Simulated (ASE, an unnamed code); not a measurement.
**A faulty run on void in Rb2H4Pd (98 atoms)**

Program: the unnamed code. The cell: 28 Rb, 56 H and 14 Pd.

Contents of input.yaml:

```yaml
crystal:
  lattice:
    - [11.654, 0.0, 0.0]
    - [0.0, 11.654, 0.0]
    - [0.0, 0.0, 16.99]
  atoms:
    - { symbol: Rb, position: [0.00128, 0.24726, 0.12611] }
    - { symbol: Rb, position: [0.00134, 0.25298, 0.37446] }
    - { symbol: Rb, position: [0.25251, 0.99611, 0.12547] }
    - { symbol: Rb, position: [0.24849, 0.00196, 0.37463] }
    - { symbol: H, position: [0.09745, 0.1008, 0.9978] }
    - { symbol: H, position: [0.40203, 0.398, 0.00056] }
    - { symbol: H, position: [0.14726, 0.35399, 0.24973] }
    - { symbol: H, position: [0.35082, 0.14734, 0.25091] }
    - { symbol: H, position: [0.99907, 0.00138, 0.09895] }
    - { symbol: H, position: [0.25372, 0.24932, 0.34736] }
    - { symbol: H, position: [0.25083, 0.24841, 0.152] }
    - { symbol: H, position: [0.99788, 0.99956, 0.40003] }
    - { symbol: Pd, position: [0.99982, 0.00301, 0.99735] }
    - { symbol: Pd, position: [0.24958, 0.24865, 0.24794] }
    - { symbol: Rb, position: [0.99805, 0.2503, 0.62574] }
    - { symbol: Rb, position: [0.99947, 0.24459, 0.87469] }
    - { symbol: Rb, position: [0.25035, 0.99684, 0.62629] }
    - { symbol: Rb, position: [0.25035, 0.00017, 0.87488] }
    [... 74 atom lines left out ...]
    - { symbol: H, position: [0.8997, 0.89867, 0.499] }
    - { symbol: H, position: [0.64898, 0.85328, 0.75167] }
    - { symbol: H, position: [0.85066, 0.64491, 0.75033] }
    - { symbol: H, position: [0.75148, 0.74909, 0.84977] }
    - { symbol: H, position: [0.50194, 0.50171, 0.90102] }
    - { symbol: Pd, position: [0.75148, 0.75101, 0.75007] }
kpoints:
  mp_grid: { grid: [1, 1, 1] }
hamiltonian:
  xc: pbe96
scf:
  occupations: { method: gaussian, width: 0.05 }
  max_iter: 100
output:
  forces: true
```

On the command line:

```bash
> dft run input.yaml --threads 4 --pin off --max-ram 8192MiB --backend cpu --events-out ev --progress --plain --runs-dir out
```

Log:

```text
Error: YAML parse error: error: line 108 column 7: hamiltonian.xc: unknown variant `pbe96`, expected one of `lda`, `lda-pw`, `pw92`, `pbe`, `pbesol`, `rpbe`, `revpbe`, `blyp`, `pbe0`, `revpbe0`, `b3lyp`, `b3lyp5`, `hse06`, `wpbeh`, `hiss`, `lc_wpbe`, `cam_b3lyp`, `hf`, `r2scan`, `r2scanh`, `r2scan0`, `r2scan50`
   --> <input>:108:7
    |
106 |   mp_grid: { grid: [1, 1, 1] }
107 | hamiltonian:
108 |   xc: pbe96
    |       ^ hamiltonian.xc: unknown variant `pbe96`, expected one of `lda`, `lda-pw`, `pw92`, `pbe`, `pbesol`, `rpbe`, `revpbe`, `blyp`, `pbe0`, `revpbe0`, `b3lyp`, `b3lyp5`, `hse06`, `wpbeh`, `hiss`, `lc_wpbe`, `cam_b3lyp`, `hf`, `r2scan`, `r2scanh`, `r2scan0`, `r2scan50`
109 | scf:
110 |   occupations: { method: gaussian, width: 0.05 }
    |
```

Run time: 0.02 s. Hardware: 4 threads of Arm Neoverse V2, shared host; peak memory 0.026 GiB.

What is at fault here, and what would mend it?

An unknown functional: hamiltonian.xc = "pbe96".

The fix is to type the functional by a name that the program lists.

The program refused it before any cycle.

[Logs are printed without paths, hosts, clocks, repeated set-up lines and the standing remarks that a program may print on its own settings, such as how far it seeks lower states.]

[Hosts, paths, dates, database ids (printed as entryN), source tags and the programs' standing remarks are cut or masked in the printed files.]
